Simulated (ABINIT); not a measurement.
# LiTaO3 (R3c): G0W0 with ABINIT, start to end, part 3 of 3

Wanted: ground state, empty states, screening and self-energy for LiTaO3 (R3c).

ABINIT 10.8.3; PBE and many-body steps on it, plane waves. Known limits of the many-body steps: not at the basis limit; no spin-orbit coupling; coarse k mesh.

So far. Step 4 (Empty states on the mesh, 2×2×2 mesh, 569 bands): On this mesh the gap is 3.950 eV. Step 5 (Screening, 2×2×2 mesh, 519 bands, screening to 201.4 eV): Local fields lower ε∞ by 8 %. On a Γ-centred mesh this coarse the value itself is usually too large, while a short band sum pulls it down.

## Step 6: Self-energy, 2×2×2 mesh, 519 bands, screening to 201.4 eV

The self-energy is evaluated for the states that the input lists, and the levels follow from it, in one-shot runs by the linearised quasiparticle equation.

This step: G0W0 on PBE, plane waves, norm-conserving pseudopotentials.

run.abi

```
acell 3*1.0 Angstrom
rprim 
  2.576999999999 1.487831643701 4.594333333300
  -2.576999999999 1.487831643701 4.594333333300
  -0.000000000000 -2.975663287402 4.594333333300
ntypat 3
znucl 3 73 8
natom 10
typat 1 1 2 2 3 3 3 3 3 3
xred 
  0.280800000000 0.280800000000 0.280800000000
  0.780800000000 0.780800000000 0.780800000000
  0.000900000000 0.000900000000 0.000900000000
  0.500900000000 0.500900000000 0.500900000000
  0.119270000000 0.363700000000 0.726430000000
  0.726430000000 0.119270000000 0.363700000000
  0.363700000000 0.726430000000 0.119270000000
  0.226430000000 0.863700000000 0.619270000000
  0.863700000000 0.619270000000 0.226430000000
  0.619270000000 0.226430000000 0.863700000000
pp_dirpath "pseudos"
pseudos "Li.upf, Ta.upf, O.upf"
ecut 36
ngkpt 2 2 2
nshiftk 1
shiftk 0 0 0
kptopt 1
chksymbreak 0
istwfk *1
occopt 1
irdwfk 1
optdriver 4
nband 519
gwcalctyp 0
ecutsigx 36
symsigma 1
nkptgw 4
kptgw 
  0.0000000000 0.0000000000 0.0000000000
  0.5000000000 0.0000000000 0.0000000000
  0.5000000000 0.5000000000 0.0000000000
  0.5000000000 0.5000000000 0.5000000000
bdgw 
  33 36
  33 36
  33 36
  31 36
ecuteps 7.4
irdscr 1
ppmodel 1
indata_prefix "in"
outdata_prefix "out"
tmpdata_prefix "tmp"
```

Command:

```
> OMP_NUM_THREADS=1 mpirun -n 8 abinit run.abi > log
```

Numbers of over 12 decimals in the logs are rounded to 6 here.

The program printed:

```text
.Version 10.8.3 of ABINIT. v10.8.2 released Aug 2026.

 Symmetries : space group R3 c (#161); Bravais hR (rhombohedral)
[... echo of the input left out ...]
== DATASET  1 ==================================================================
-   mpi_nproc: 8, omp_nthreads: 1 (-1 if OMP is not activated)

--- !DatasetInfo
iteration_state: {dtset: 1, }
dimensions: {natom: 10, nkpt: 4, mband: 519, nsppol: 1, nspinor: 1, nspden: 1, mpw: 7372, }
cutoff_energies: {ecut:  36.0, pawecutdg:  -1.0, }
electrons: {nelect:   6.80000000E+01, charge:   0.00000000E+00, occopt:   1.00000000E+00, tsmear:   1.00000000E-02, }

 SIGMA: Calculation of the GW corrections

 Based on a program developped by R.W. Godby, V. Olevano, G. Onida, and L. Reining.
 Incorporated in ABINIT by V. Olevano, G.-M. Rignanese, and M. Torrent.
.Using double precision arithmetic ; gwpc =  8

[... cell and pseudopotentials left out ...]
--------------------------------------------------------------------------------

 ==== K-mesh for the wavefunctions ====
 Number of points in the irreducible wedge :     4
[... list of points left out ...]
 Together with  6 symmetry operations and time-reversal symmetry
 yields     8 points in the full Brillouin Zone.

 ==== Q-mesh for screening function ====
 Number of points in the irreducible wedge :     4
[... list of points left out ...]
 Together with  6 symmetry operations and time-reversal symmetry
 yields     8 points in the full Brillouin Zone.

 vcoul_init : cutoff-mode = AUXILIARY_FUNCTION
 q-points for optical limit:   1
     1)      0.000010    0.000020    0.000030
 setmesh: FFT mesh size selected  =    60x   60x   60
          total number of points  =       216000

 Number of electrons calculated from density =   68.0000; Expected =   68.0000
 average of density, n =  0.095339
 r_s =    1.3579
 omega_plasma =   29.7845 [eV]

 === KS Band Gaps ===
  >>>> For spin  1
   Minimum direct gap =   3.9498 [eV], located at k-point      :   0.0000  0.0000  0.0000
   Fundamental gap    =   3.9498 [eV], Top of valence bands at :   0.0000  0.0000  0.0000
                                       Bottom of conduction at :   0.0000  0.0000  0.0000
 SIGMA fundamental parameters:
 PLASMON POLE MODEL  1
 number of plane-waves for SigmaX                 7325
 number of plane-waves for SigmaC and W            683
 number of plane-waves for wavefunctions          7325
 number of bands                                   519
 number of independent spin polarizations            1
 number of spinorial components                      1
 number of k-points in IBZ                           4
 number of q-points in IBZ                           4
 number of symmetry operations                       6
 number of k-points in BZ                            8
 number of q-points in BZ                            8
 number of frequencies for dSigma/dE                 9
 frequency step for dSigma/dE [eV]                0.25
 number of omega for Sigma on real axis              0
 max omega for Sigma on real axis  [eV]           0.00
 zcut for avoiding poles [eV]                     0.10

 EPSILON^-1 parameters (SCR file):
 dimension of the eps^-1 matrix on file            683
 dimension of the eps^-1 matrix used               683
 number of plane-waves for wavefunctions          7325
 number of bands                                   519
 number of q-points in IBZ                           4
 number of frequencies                               2
 number of real frequencies                          1
 number of imag frequencies                          1

 matrix elements of self-energy operator (all in [eV])

 Perturbative Calculation

--- !SelfEnergy_ee
iteration_state: {dtset: 1, }
kpoint     : [   0.000,    0.000,    0.000, ]
spin       : 1
KS_gap     :    3.950
QP_gap     :    5.471
Delta_QP_KS:    1.521
data: !SigmaeeData |
     Band     E0 <VxcDFT>   SigX SigC(E0)      Z dSigC/dE  Sig(E)    E-E0       E
       33   4.290 -19.940 -24.508   4.202   0.782  -0.279 -20.226  -0.286   4.003
       34   4.290 -19.940 -24.508   4.202   0.782  -0.279 -20.226  -0.286   4.003
       35   8.239 -15.743  -9.741  -4.517   0.831  -0.203 -14.509   1.234   9.474
       36   8.239 -15.743  -9.741  -4.517   0.831  -0.203 -14.509   1.234   9.474

--- !SelfEnergy_ee
iteration_state: {dtset: 1, }
kpoint     : [   0.500,    0.000,    0.000, ]
spin       : 1
KS_gap     :    4.948
QP_gap     :    6.568
Delta_QP_KS:    1.620
data: !SigmaeeData |
     Band     E0 <VxcDFT>   SigX SigC(E0)      Z dSigC/dE  Sig(E)    E-E0       E
       33   4.071 -19.580 -24.213   4.215   0.782  -0.279 -19.907  -0.327   3.744
       34   4.071 -19.580 -24.213   4.215   0.782  -0.279 -19.907  -0.327   3.744
       35   9.019 -16.349 -10.329  -4.451   0.824  -0.213 -15.055   1.293  10.312
       36   9.019 -16.349 -10.329  -4.451   0.824  -0.213 -15.055   1.293  10.312

--- !SelfEnergy_ee
iteration_state: {dtset: 1, }
kpoint     : [   0.500,    0.500,    0.000, ]
spin       : 1
KS_gap     :    4.242
QP_gap     :    5.809
Delta_QP_KS:    1.567
data: !SigmaeeData |
     Band     E0 <VxcDFT>   SigX SigC(E0)      Z dSigC/dE  Sig(E)    E-E0       E
       33   3.866 -19.953 -24.512   4.135   0.786  -0.273 -20.286  -0.333   3.533
       34   4.058 -19.468 -24.121   4.231   0.781  -0.280 -19.798  -0.330   3.728
[...]
--- !SelfEnergy_ee
iteration_state: {dtset: 1, }
kpoint     : [   0.500,    0.500,    0.500, ]
spin       : 1
KS_gap     :    5.580
QP_gap     :    7.229
Delta_QP_KS:    1.649
data: !SigmaeeData |
     Band     E0 <VxcDFT>   SigX SigC(E0)      Z dSigC/dE  Sig(E)    E-E0       E
[...]
32   4.015 -19.540 -24.177   4.207   0.782  -0.278 -19.876  -0.336   3.679
       33   4.015 -19.540 -24.177   4.207   0.782  -0.278 -19.876  -0.336   3.679
       34   4.015 -19.540 -24.177   4.207   0.782  -0.278 -19.876  -0.336   3.679
       35   9.595 -16.352 -10.148  -4.612   0.825  -0.213 -15.040   1.313  10.908
       36   9.595 -16.352 -10.148  -4.612   0.825  -0.213 -15.040   1.313  10.908

 New Fermi energy :        2.311947E-01 Ha ,    6.291129E+00 eV

 === QP Band Gaps ===
  >>>> For spin  1
   Minimum direct gap =   5.4706 [eV], located at k-point      :   0.0000  0.0000  0.0000
   Fundamental gap    =   5.4706 [eV], Top of valence bands at :   0.0000  0.0000  0.0000
                                       Bottom of conduction at :   0.0000  0.0000  0.0000

== END DATASET(S) ==============================================================
================================================================================

 -outvars: echo values of variables after computation  --------
           etotal      0.0000000000E+00
            nband         519
             nkpt           4
          spgroup         161
 [... the other variables as echoed above ...]

 Calculation completed.
```

The job ended after 1.8 min (8 MPI ranks of Arm Neoverse V2, shared host; peak memory 5.7 GiB).

This step gave:

```
G0W0 gap on the mesh                         : 5.471 eV
starting gap on the mesh                     : 3.950 eV
k of the valence top                         : 0, 0, 0
k of the conduction bottom                   : 0, 0, 0
Z at the valence top                         : 0.782
Z at the conduction bottom                   : 0.831
least direct G0W0 gap on the computed points : 5.471 eV
```

The gap on the mesh goes from 3.95 eV to 5.47 eV, a correction of +1.52 eV. The start differs from the 3.93 eV found before because the two sample other k points.

Limits: finite bands, cutoff and mesh; no spin-orbit coupling; coarse k mesh. v1 is the top filled band, c1 the lowest empty one. Levels before and after the correction, in eV, zero at the valence-band top of each column:

|  | conduction bottom | valence top |
| --- | --- | --- |
| Kohn-Sham | 3.95 | 0.00 |
| G0W0 | 5.47 | 0.00 |

|  | level | energy (eV) |
| --- | --- | --- |
| Kohn-Sham | Γ v2-v1 | 0.000 |
| Kohn-Sham | Γ c1-c2 | 3.950 |
| G0W0 | Γ v2-v1 | 0.000 |
| G0W0 | Γ c1-c2 | 5.471 |

## Step 7: Where the time went

Times are wall times on the hardware named with each run, good to a factor of about two.

| step | time | share | memory (GiB) |
| --- | --- | --- | --- |
| ground state | 84 s | 14 % | 1.1 |
| bands along the symmetry lines | 30 s | 5 % | 0.81 |
| empty states on the mesh | 3.6 min | 35 % | 0.68 |
| screening | 2.8 min | 28 % | 7.1 |
| self-energy | 1.8 min | 18 % | 5.7 |

## Step 8: Results

| Quantity | Value |
| --- | --- |
| PBE gap | 3.93 eV, indirect (only 20 meV under the direct gap) |
| G0W0 gap on the mesh | 5.47 eV |
| G0W0 gap over the zone (rigid shift) | 5.45 eV |
| GW settings | 2×2×2 mesh, 519 bands, screening to 201.4 eV, Godby-Needs plasmon pole |
| known limits | not at the basis limit; no spin-orbit coupling; coarse k mesh |

**Reading.** G0W0 moves the gap on the mesh from 3.95 eV to 5.47 eV (+1.52 eV), with Z of 0.78 and 0.83 at the edges. The mesh misses the band edges by 0.02 eV in all; a rigid shift gives 5.45 eV for the zone. Local fields lower the RPA ε∞ on this mesh from 5.49 to 5.03; a Γ-centred mesh this coarse tends to raise both, most where the direct gap is narrow, while a short band sum lowers them. Bands and cutoff are finite, so the gap is not at the basis limit. The miss can reach some tenths of an eV and take either sign; the mesh is an error of its own. The 2×2×2 mesh is coarse for this cell, which bears on the long-range parts of exchange and screening. The many-body steps are scalar-relativistic: spin-orbit coupling is not in them.

[Paths, hosts, dates, memory and timing lines, banners, echoed tables and standing remarks are left out of the program output.]

[Logs are printed without paths, hosts, clocks, repeated set-up lines and the standing remarks that a program may print on its own settings, such as how far it seeks lower states.]

[Runs of the session that timed out or met a known fault of the program may be left out.]

[Hosts, paths, dates, database ids (printed as entryN), source tags and the programs' standing remarks are cut or masked in the printed files.]

[G0W0 gaps are taken among the corrected bands and points alone; a level outside them can change the order at an edge.]

[Where the unnamed code stands beside ABINIT at settings called matched, ABINIT's density can come from a denser mesh and the files from another edition; pairs whose starting gaps differed by over 0.03 eV were left out, so agreement reads better than it is.]
